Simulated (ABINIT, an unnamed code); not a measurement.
# CaO (Fm-3m): G0W0 with ABINIT, start to end, part 2 of 3

Wanted: ground state, empty states, screening and self-energy for CaO (Fm-3m).

ABINIT 10.8.3.22 (patched build); PBE and many-body steps on it, plane waves. Known limits of the many-body steps: not at the basis limit; coarse k mesh.

So far. Step 2 (Ground state): The gap is indirect, with the least direct gap 0.37 eV higher.

## Step 3: Bands along the symmetry lines

Level of this step: DFT, PBE, plane waves, norm-conserving pseudopotentials (ABINIT).

The cheap functional maps the bands first; the places of the edges decide which points the dearer methods must see.

Contents of run.abi:

```
acell 3*1.0 Angstrom
rprim 
  -0.000000000000 2.403555696000 2.403555696000
  2.403555696000 -0.000000000000 2.403555696000
  2.403555696000 2.403555696000 -0.000000000000
ntypat 2
znucl 20 8
natom 2
typat 1 2
xred 
  0.000000000000 0.000000000000 0.000000000000
  0.500000000000 0.500000000000 0.500000000000
pp_dirpath "pseudos"
pseudos "Ca.upf, O.upf"
ecut 36
iscf -2
irdden 1
kptopt 0
nkpt 50
kpt 
  0.00000000 0.00000000 0.00000000
  0.06250000 0.00000000 0.06250000
  0.12500000 0.00000000 0.12500000
  0.18750000 0.00000000 0.18750000
  0.25000000 0.00000000 0.25000000
  0.31250000 0.00000000 0.31250000
  0.37500000 0.00000000 0.37500000
  0.43750000 0.00000000 0.43750000
  0.50000000 0.00000000 0.50000000
  0.51562500 0.03125000 0.51562500
  0.53125000 0.06250000 0.53125000
  0.54687500 0.09375000 0.54687500
  0.56250000 0.12500000 0.56250000
  0.57812500 0.15625000 0.57812500
  0.59375000 0.18750000 0.59375000
  0.60937500 0.21875000 0.60937500
  0.62500000 0.25000000 0.62500000
  0.37500000 0.37500000 0.75000000
  0.32812500 0.32812500 0.65625000
  0.28125000 0.28125000 0.56250000
  0.23437500 0.23437500 0.46875000
  0.18750000 0.18750000 0.37500000
  0.14062500 0.14062500 0.28125000
  0.09375000 0.09375000 0.18750000
  0.04687500 0.04687500 0.09375000
  0.00000000 0.00000000 0.00000000
  0.06250000 0.06250000 0.06250000
  0.12500000 0.12500000 0.12500000
  0.18750000 0.18750000 0.18750000
  0.25000000 0.25000000 0.25000000
  0.31250000 0.31250000 0.31250000
  0.37500000 0.37500000 0.37500000
  0.43750000 0.43750000 0.43750000
  0.50000000 0.50000000 0.50000000
  0.50000000 0.46875000 0.53125000
  0.50000000 0.43750000 0.56250000
  0.50000000 0.40625000 0.59375000
  0.50000000 0.37500000 0.62500000
  0.50000000 0.34375000 0.65625000
  0.50000000 0.31250000 0.68750000
  0.50000000 0.28125000 0.71875000
  0.50000000 0.25000000 0.75000000
  0.50000000 0.21875000 0.71875000
  0.50000000 0.18750000 0.68750000
  0.50000000 0.15625000 0.65625000
  0.50000000 0.12500000 0.62500000
  0.50000000 0.09375000 0.59375000
  0.50000000 0.06250000 0.56250000
  0.50000000 0.03125000 0.53125000
  0.50000000 0.00000000 0.50000000
istwfk *1
nband 15
nbdbuf 2
tolwfr 1e-08
nstep 40
prtwf 0
prtvol 0
indata_prefix "in"
outdata_prefix "out"
tmpdata_prefix "tmp"
```

On the command line:

```bash
$ abinit run.abi > log
```

Numbers of over 12 decimals in the logs are rounded to 6 here.

Log:

```text
.Version 10.8.3.22 of ABINIT. v10.8.2 released Aug 2026.

 Symmetries : space group Fm -3 m (#225); Bravais cF (face-center cubic)
[... echo of the input left out ...]
== DATASET  1 ==================================================================
-   mpi_nproc: 1, omp_nthreads: -1 (-1 if OMP is not activated)

--- !DatasetInfo
iteration_state: {dtset: 1, }
dimensions: {natom: 2, nkpt: 50, mband: 15, nsppol: 1, nspinor: 1, nspden: 1, mpw: 1964, }
cutoff_energies: {ecut:  36.0, pawecutdg:  -1.0, }
electrons: {nelect:   1.60000000E+01, charge:   0.00000000E+00, occopt:   1.00000000E+00, tsmear:   1.00000000E-02, }

 Real(R)+Recip(G) space primitive vectors, cartesian coordinates (Bohr,Bohr^-1):
 R(1)=  0.0000000  4.5420620  4.5420620  G(1)= -0.1100822  0.1100822  0.1100822
 R(2)=  4.5420620  0.0000000  4.5420620  G(2)=  0.1100822 -0.1100822  0.1100822
 R(3)=  4.5420620  4.5420620  0.0000000  G(3)=  0.1100822  0.1100822 -0.1100822
 Unit cell volume ucvol=  1.8740845E+02 bohr^3
 Angles (23,13,12)=  6.00000000E+01  6.00000000E+01  6.00000000E+01 degrees

 getcut: wavevector=  0.0000  0.0000  0.0000  ngfft=  36  36  36
         ecut(hartree)=     36.000   => boxcut(ratio)=   2.07500

--- Pseudopotential description ------------------------------------------------
- Ca Generated using ONCVPSP code by D. R. Hamann
- 20.00000  10.00000  171031                  znucl, zion, pspdat
12 -101130 2 -1 1766                          pspcod,pspxc,lmax,lloc,mmax
     nproj     2     2     2
  pspatm : epsatm=   12.33471919
         --- l  ekb(1:nproj) -->
             0   10.063789    0.972391
             1    3.049878    0.471799
             2   -3.406671   -1.078890
 pspatm: atomic psp has been read  and splines computed

- O Generated using ONCVPSP code by D. R. Hamann
-  8.00000   6.00000  171031                  znucl, zion, pspdat
12 -101130 2 -1 936                           pspcod,pspxc,lmax,lloc,mmax
     nproj     2     2     1
  pspatm : epsatm=    6.19545534
         --- l  ekb(1:nproj) -->
[...]
2   -1.331955
 pspatm: atomic psp has been read  and splines computed

--------------------------------------------------------------------------------

================================================================================
 prteigrs : about to open file out_EIG
 Non-SCF case, kpt    1 (  0.00000  0.00000  0.00000), residuals and eigenvalues=
  1.59E-09  1.57E-09  5.35E-09  5.32E-09  1.79E-09  2.48E-09  3.73E-09  5.30E-09
  1.18E-09  3.89E-09  7.55E-09  5.01E-09  5.93E-09  7.63E-09  7.58E-09
 -1.1967E+00 -4.8954E-01 -4.8954E-01 -4.8954E-01 -3.8130E-01  1.8724E-01
  1.8724E-01  1.8724E-01  3.6161E-01  4.1644E-01  4.1644E-01  4.1644E-01
[...]
Non-SCF case, kpt    2 (  0.06250  0.00000  0.06250), residuals and eigenvalues=
  1.49E-09  5.21E-09  1.70E-09  6.99E-09  2.52E-09  2.30E-09  1.38E-09  2.87E-09
[...]
1.70E-09  2.01E-09  6.07E-09  8.30E-09  3.92E-09  8.56E-09  8.49E-09  8.42E-09
  4.95E-09  8.60E-09  9.21E-09  4.11E-09  9.13E-09  7.48E-09  1.38E-08
[...]
Non-SCF case, kpt   49 (  0.50000  0.03125  0.53125), residuals and eigenvalues=
[...]
Non-SCF case, kpt   50 (  0.50000  0.00000  0.50000), residuals and eigenvalues=
[...]
-1.1918E+00 -5.1143E-01 -4.9783E-01 -4.9783E-01 -3.7264E-01  1.3955E-01
  1.7351E-01  1.7351E-01  3.2181E-01  4.8307E-01  5.1393E-01  5.3715E-01
[...]
--- !ResultsGS
iteration_state: {dtset: 1, }
comment   : Summary of ground state results
lattice_vectors:
- [ -0.0000000,   4.5420620,   4.5420620, ]
- [  4.5420620,  -0.0000000,   4.5420620, ]
- [  4.5420620,   4.5420620,  -0.0000000, ]
lattice_lengths: [   6.42345,    6.42345,    6.42345, ]
lattice_angles: [ 60.000,  60.000,  60.000, ] # degrees, (23, 13, 12)
lattice_volume:   1.8740845E+02
convergence: {deltae:  0.000E+00, res2:  0.000E+00, residm:  9.864E-09, diffor:  0.000E+00, }
etotal    :  -5.53868824E+01
entropy   :   0.00000000E+00
fermie    :   1.87243462E-01
cartesian_stress_tensor: null
pressure_GPa: null
xred      :
- [  0.0000E+00,   0.0000E+00,   0.0000E+00, Ca]
- [  5.0000E-01,   5.0000E-01,   5.0000E-01,  O]
cartesian_forces: null
force_length_stats: {min: null, max: null, mean: null, }

 Integrated electronic density in atomic spheres:
 ------------------------------------------------
 Atom  Sphere_radius  Integrated_density
[...]
================================================================================

 ----iterations are completed or convergence reached----

 Mean square residual over all n,k,spin=   48.487E-10; max=  98.636E-10
 reduced coordinates (array xred) for    2 atoms
       0.000000000000      0.000000000000      0.000000000000
       0.500000000000      0.500000000000      0.500000000000

 cartesian coordinates (angstrom) at end:
    1      0.000000     0.000000     0.000000
    2      2.403556     2.403556     2.403556
 length scales=  1.889726125908  1.889726125908  1.889726125908 bohr
              =  1.000000000000  1.000000000000  1.000000000000 angstroms
 prteigrs : about to open file out_EIG
 Eigenvalues (hartree) for nkpt=  50  k points:
 kpt#   1, nband= 15, wtk=  1.00000, kpt=  0.0000  0.0000  0.0000 (reduced coord)
[...]
kpt#   2, nband= 15, wtk=  1.00000, kpt=  0.0625  0.0000  0.0625 (reduced coord)
[...]
kpt#   3, nband= 15, wtk=  1.00000, kpt=  0.1250  0.0000  0.1250 (reduced coord)
[...]
kpt#  49, nband= 15, wtk=  1.00000, kpt=  0.5000  0.0313  0.5313 (reduced coord)
  -1.19183   -0.51130   -0.49812   -0.49796   -0.37209    0.13964    0.17214    0.17269
   0.32392    0.48401    0.51516    0.53300    0.53716    0.60467    0.68239
 kpt#  50, nband= 15, wtk=  1.00000, kpt=  0.5000  0.0000  0.5000 (reduced coord)
  -1.19183   -0.51143   -0.49783   -0.49783   -0.37264    0.13955    0.17351    0.17351
   0.32181    0.48307    0.51393    0.53715    0.53715    0.60083    0.68220

== END DATASET(S) ==============================================================
================================================================================

 -outvars: echo values of variables after computation  --------
            nband          15
             nkpt          50
          spgroup         225
 [... the other variables as echoed above ...]

 Calculation completed.
```

Numbers from this step:

```
gap                        : 3.662 eV
k of the valence top       : 0, 0, 0
k of the conduction bottom : 0.5, 0, 0.5
least direct gap           : 4.035 eV
```

The gap is 3.662 eV, as in the run before at this level.

Electronic bands along the path, in eV, zero at the top of the highest filled band; v1 is the highest filled band, c1 the lowest empty one:

```csv
point,v4,v3,v2,v1,c1,c2,c3,c4
Γ,-15.47,0.00,0.00,0.00,4.74,6.24,6.24,6.24
halfway,-14.95,-1.67,-0.30,-0.30,4.72,6.63,8.06,8.06
X,-15.24,-1.30,-0.37,-0.37,3.66,8.05,8.89,9.52
halfway,-15.12,-1.28,-0.69,-0.50,4.09,8.24,8.93,9.14
U,-14.87,-1.33,-1.20,-0.78,5.15,7.99,8.56,9.04
jump to K,-14.87,-1.33,-1.20,-0.78,5.15,7.99,8.56,9.04
halfway,-14.71,-1.80,-0.92,-0.55,6.11,7.05,7.21,8.04
Γ,-15.47,0.00,0.00,0.00,4.74,6.24,6.24,6.24
halfway,-14.81,-1.52,-0.65,-0.65,6.26,6.87,7.19,7.19
L,-14.30,-2.62,-1.19,-1.19,7.05,8.35,8.35,8.52
halfway,-14.57,-2.03,-1.12,-1.04,6.75,6.83,8.75,8.94
W,-14.86,-1.27,-1.05,-1.05,6.32,6.32,8.39,9.53
halfway,-15.04,-1.25,-0.84,-0.66,4.49,8.28,8.30,9.41
X,-15.24,-1.30,-0.37,-0.37,3.66,8.05,8.89,9.52
```

The electronic bands as a text plot (rows in eV, shown from -8.0 to 7.7 only):

```
    7.4 |+   +  +++        +  +++++   ++    +++     ++      +
    6.8 |  ++ ++            ++  +++++    ++++++++++++++++  +
    6.1 |++  +             +  +++++++++++++++            +++
    5.4 |  +++            +        ++    ++                 +
    4.8 |++   ++         +           ++++                    +
    4.1 |       +++    ++                                     ++
    3.5 |          ++++                                         +
    2.8 |
    2.2 |
    1.5 |
    0.9 |
    0.2 |****                        ****
   -0.5 | *  **************   ********  *****                ****
   -1.1 |  ***     ****************        * ********************
   -1.8 |     *****        ******           ***       ***
   -2.4 |                                      *******
   -3.1 |
   -3.7 |
   -4.4 |
   -5.0 |
   -5.7 |
   -6.4 |
   -7.0 |
   -7.7 |
         Γ           X  U|K            Γ         L        W     X
```

## Step 4: Empty states on the mesh, 4×4×4 mesh, 98 bands

The sums over transitions need many empty states on a uniform mesh; this step solves for them.

Contents of run.abi:

```
acell 3*1.0 Angstrom
rprim 
  -0.000000000000 2.403555696000 2.403555696000
  2.403555696000 -0.000000000000 2.403555696000
  2.403555696000 2.403555696000 -0.000000000000
ntypat 2
znucl 20 8
natom 2
typat 1 2
xred 
  0.000000000000 0.000000000000 0.000000000000
  0.500000000000 0.500000000000 0.500000000000
pp_dirpath "pseudos"
pseudos "Ca.upf, O.upf"
ecut 36
ngkpt 4 4 4
nshiftk 1
shiftk 0 0 0
kptopt 1
chksymbreak 0
iscf -2
irdden 1
istwfk *1
nband 98
nbdbuf 8
tolwfr 1e-09
nstep 60
prtvol 0
indata_prefix "in"
outdata_prefix "out"
tmpdata_prefix "tmp"
```

On the command line:

```bash
$ abinit run.abi > log
```

Log:

```text
.Version 10.8.3.22 of ABINIT. v10.8.2 released Aug 2026.

 Symmetries : space group Fm -3 m (#225); Bravais cF (face-center cubic)
[... echo of the input left out ...]
== DATASET  1 ==================================================================
-   mpi_nproc: 1, omp_nthreads: -1 (-1 if OMP is not activated)

--- !DatasetInfo
iteration_state: {dtset: 1, }
dimensions: {natom: 2, nkpt: 8, mband: 98, nsppol: 1, nspinor: 1, nspden: 1, mpw: 1964, }
cutoff_energies: {ecut:  36.0, pawecutdg:  -1.0, }
electrons: {nelect:   1.60000000E+01, charge:   0.00000000E+00, occopt:   1.00000000E+00, tsmear:   1.00000000E-02, }

 Real(R)+Recip(G) space primitive vectors, cartesian coordinates (Bohr,Bohr^-1):
 R(1)=  0.0000000  4.5420620  4.5420620  G(1)= -0.1100822  0.1100822  0.1100822
 R(2)=  4.5420620  0.0000000  4.5420620  G(2)=  0.1100822 -0.1100822  0.1100822
 R(3)=  4.5420620  4.5420620  0.0000000  G(3)=  0.1100822  0.1100822 -0.1100822
 Unit cell volume ucvol=  1.8740845E+02 bohr^3
 Angles (23,13,12)=  6.00000000E+01  6.00000000E+01  6.00000000E+01 degrees

 getcut: wavevector=  0.0000  0.0000  0.0000  ngfft=  36  36  36
         ecut(hartree)=     36.000   => boxcut(ratio)=   2.07500

--- Pseudopotential description ------------------------------------------------
- Ca Generated using ONCVPSP code by D. R. Hamann
- 20.00000  10.00000  171031                  znucl, zion, pspdat
12 -101130 2 -1 1766                          pspcod,pspxc,lmax,lloc,mmax
     nproj     2     2     2
  pspatm : epsatm=   12.33471919
         --- l  ekb(1:nproj) -->
             0   10.063789    0.972391
             1    3.049878    0.471799
             2   -3.406671   -1.078890
 pspatm: atomic psp has been read  and splines computed

- O Generated using ONCVPSP code by D. R. Hamann
-  8.00000   6.00000  171031                  znucl, zion, pspdat
12 -101130 2 -1 936                           pspcod,pspxc,lmax,lloc,mmax
     nproj     2     2     1
  pspatm : epsatm=    6.19545534
         --- l  ekb(1:nproj) -->
[...]
2   -1.331955
 pspatm: atomic psp has been read  and splines computed

--------------------------------------------------------------------------------

================================================================================
 prteigrs : about to open file out_EIG
 Non-SCF case, kpt    1 (  0.00000  0.00000  0.00000), residuals and eigenvalues=
  8.01E-11  1.30E-10  2.31E-10  1.77E-10  2.36E-11  9.56E-11  7.29E-10  4.51E-10
  4.91E-11  9.93E-11  4.80E-10  3.04E-10  1.45E-10  4.56E-10  6.08E-11  2.58E-10
  8.16E-10  3.02E-10  3.40E-11  1.92E-10  1.62E-10  1.45E-10  1.90E-10  7.77E-11
[...]
2.57E-04  2.54E-03
 -1.1967E+00 -4.8954E-01 -4.8954E-01 -4.8954E-01 -3.8130E-01  1.8724E-01
  1.8724E-01  1.8724E-01  3.6161E-01  4.1644E-01  4.1644E-01  4.1644E-01
  4.7145E-01  4.7145E-01  7.3921E-01  1.0111E+00  1.0111E+00  1.0111E+00
[...]
4.2701E+00  4.2829E+00  4.3364E+00  4.3364E+00  4.3364E+00  4.3649E+00
  4.3649E+00  4.3649E+00  4.4486E+00  4.4490E+00  4.4495E+00  4.4499E+00
  4.4504E+00  4.4556E+00
 prteigrs : prtvol=0 or 1, do not print more k-points.

--- !ResultsGS
iteration_state: {dtset: 1, }
comment   : Summary of ground state results
lattice_vectors:
- [ -0.0000000,   4.5420620,   4.5420620, ]
- [  4.5420620,  -0.0000000,   4.5420620, ]
- [  4.5420620,   4.5420620,  -0.0000000, ]
lattice_lengths: [   6.42345,    6.42345,    6.42345, ]
lattice_angles: [ 60.000,  60.000,  60.000, ] # degrees, (23, 13, 12)
lattice_volume:   1.8740845E+02
convergence: {deltae:  0.000E+00, res2:  0.000E+00, residm:  9.877E-10, diffor:  0.000E+00, }
etotal    :  -5.53868824E+01
entropy   :   0.00000000E+00
fermie    :   1.87243462E-01
cartesian_stress_tensor: null
pressure_GPa: null
xred      :
- [  0.0000E+00,   0.0000E+00,   0.0000E+00, Ca]
- [  5.0000E-01,   5.0000E-01,   5.0000E-01,  O]
cartesian_forces: null
force_length_stats: {min: null, max: null, mean: null, }

 Integrated electronic density in atomic spheres:
 ------------------------------------------------
 Atom  Sphere_radius  Integrated_density
[...]
================================================================================

 ----iterations are completed or convergence reached----

 Mean square residual over all n,k,spin=   34.962E-11; max=  98.774E-11
 reduced coordinates (array xred) for    2 atoms
       0.000000000000      0.000000000000      0.000000000000
       0.500000000000      0.500000000000      0.500000000000

 cartesian coordinates (angstrom) at end:
    1      0.000000     0.000000     0.000000
    2      2.403556     2.403556     2.403556
 length scales=  1.889726125908  1.889726125908  1.889726125908 bohr
              =  1.000000000000  1.000000000000  1.000000000000 angstroms
 prteigrs : about to open file out_EIG
 Eigenvalues (hartree) for nkpt=   8  k points:
 kpt#   1, nband= 98, wtk=  0.01563, kpt=  0.0000  0.0000  0.0000 (reduced coord)
[...]
4.18821    4.18821    4.18821    4.27005    4.27005    4.28286    4.33639    4.33639
   4.33639    4.36491    4.36491    4.36491    4.44859    4.44901    4.44945    4.44994
   4.45043    4.45562
 prteigrs : prtvol=0 or 1, do not print more k-points.

== END DATASET(S) ==============================================================
================================================================================

 -outvars: echo values of variables after computation  --------
            nband          98
             nkpt           8
          spgroup         225
 [... the other variables as echoed above ...]

 Calculation completed.
```

This step gave:

```yaml
gap: 3.662 eV
k_of_the_valence_top: 0, 0, 0
k_of_the_conduction_bottom: 0.5, 0.5, 0
least_direct_gap: 4.035 eV
k_points_computed: 8
lowest_point_of_the_top_converged_band_above_the_valence_top: 104.9960 eV
```

On this mesh the gap is 3.662 eV.

## Step 5: Screening, 4×4×4 mesh, 90 bands, screening to 217.7 eV

The RPA dielectric matrix is built and inverted for each q.

This step: RPA screening on PBE, plane waves, norm-conserving pseudopotentials.

run.abi: that of step 4 with these lines changed.

```diff
@@ -20,10 +20,11 @@
 chksymbreak 0
-iscf -2
-irdden 1
 istwfk *1
-nband 98
-nbdbuf 8
-tolwfr 1e-09
-nstep 60
-prtvol 0
+occopt 1
+irdwfk 1
+optdriver 3
+nband 90
+ecuteps 8
+inclvkb 2
+awtr 1
+symchi 1
 indata_prefix "in"
```

On the command line:

```bash
$ abinit run.abi > log
```

Log:

```text
.Version 10.8.3.22 of ABINIT. v10.8.2 released Aug 2026.

 Symmetries : space group Fm -3 m (#225); Bravais cF (face-center cubic)
[... echo of the input left out ...]
== DATASET  1 ==================================================================
-   mpi_nproc: 1, omp_nthreads: -1 (-1 if OMP is not activated)

--- !DatasetInfo
iteration_state: {dtset: 1, }
dimensions: {natom: 2, nkpt: 8, mband: 90, nsppol: 1, nspinor: 1, nspden: 1, mpw: 1964, }
cutoff_energies: {ecut:  36.0, pawecutdg:  -1.0, }
electrons: {nelect:   1.60000000E+01, charge:   0.00000000E+00, occopt:   1.00000000E+00, tsmear:   1.00000000E-02, }

 SCREENING: Calculation of the susceptibility and dielectric matrices

 Based on a program developped by R.W. Godby, V. Olevano, G. Onida, and L. Reining.
 Incorporated in ABINIT by V. Olevano, G.-M. Rignanese, and M. Torrent.
.Using double precision arithmetic ; gwpc =  8

[... cell and pseudopotentials left out ...]
--------------------------------------------------------------------------------

 ==== K-mesh for the wavefunctions ====
 Number of points in the irreducible wedge :     8
[... list of points left out ...]
 Together with 48 symmetry operations and time-reversal symmetry
 yields    64 points in the full Brillouin Zone.

 ==== Q-mesh for the screening function ====
 Number of points in the irreducible wedge :     8
[... list of points left out ...]
 Together with 48 symmetry operations and time-reversal symmetry
 yields    64 points in the full Brillouin Zone.

 setmesh: FFT mesh size selected  =    25x   25x   25
          total number of points  =        15625

 vcoul_init : cutoff-mode = AUXILIARY_FUNCTION
 q-points for optical limit:   1
     1)      0.000010    0.000020    0.000030

- screening: taking advantage of time-reversal symmetry
- Maximum band index for partially occupied states nbvw = 8
- Remaining bands to be divided among processors   nbcw = 82
- Number of bands treated by each node ~82

 Number of electrons calculated from density =   16.0000; Expected =   16.0000
 average of density, n =  0.085375
 r_s =    1.4088
 omega_plasma =   28.1852 [eV]

 calculating chi0 at frequencies [eV] :
  1    0.000000E+00    0.000000E+00
  2    0.000000E+00    2.818519E+01

--------------------------------------------------------------------------------
  q-point number  1        q = ( 0.000000, 0.000000, 0.000000) [r.l.u.]
--------------------------------------------------------------------------------
[... chi0 elements left out ...]
 For q-point:  0.000010 0.000020 0.000030
  dielectric constant =   3.6813
  dielectric constant without local fields =   4.0400

  Average fulfillment of the sum rule on Im[epsilon] for q-point    1 :     70.45  [%]
[... wings left out ...]
  q-point number  2        q = ( 0.250000, 0.000000, 0.000000) [r.l.u.]
--------------------------------------------------------------------------------
[... chi0 elements left out ...]
  Average fulfillment of the sum rule on Im[epsilon] for q-point    2 :     79.74  [%]

 [... 6 further q-points ...]
```

This step gave:

```
ε∞ with local fields, on this mesh, along the program's q direction : 3.681
the same without local fields                                       : 4.04
plasma frequency                                                    : 28.19 eV
plane waves in the screening matrix                                 : 181
```

Local fields lower ε∞ by 9 %. On a Γ-centred mesh this coarse the value itself is usually too large, while a short band sum pulls it down.

[end of part 2 of 3]

[Paths, hosts, dates, memory and timing lines, banners, echoed tables and standing remarks are left out of the program output.]

[Logs are printed without paths, hosts, clocks, repeated set-up lines and the standing remarks that a program may print on its own settings, such as how far it seeks lower states.]

[Runs of the session that timed out or met a known fault of the program may be left out.]

[Hosts, paths, dates, database ids (printed as entryN), source tags and the programs' standing remarks are cut or masked in the printed files.]

[G0W0 gaps are taken among the corrected bands and points alone; a level outside them can change the order at an edge.]

[Where the unnamed code stands beside ABINIT at settings called matched, ABINIT's density can come from a denser mesh and the files from another edition; pairs whose starting gaps differed by over 0.03 eV were left out, so agreement reads better than it is.]
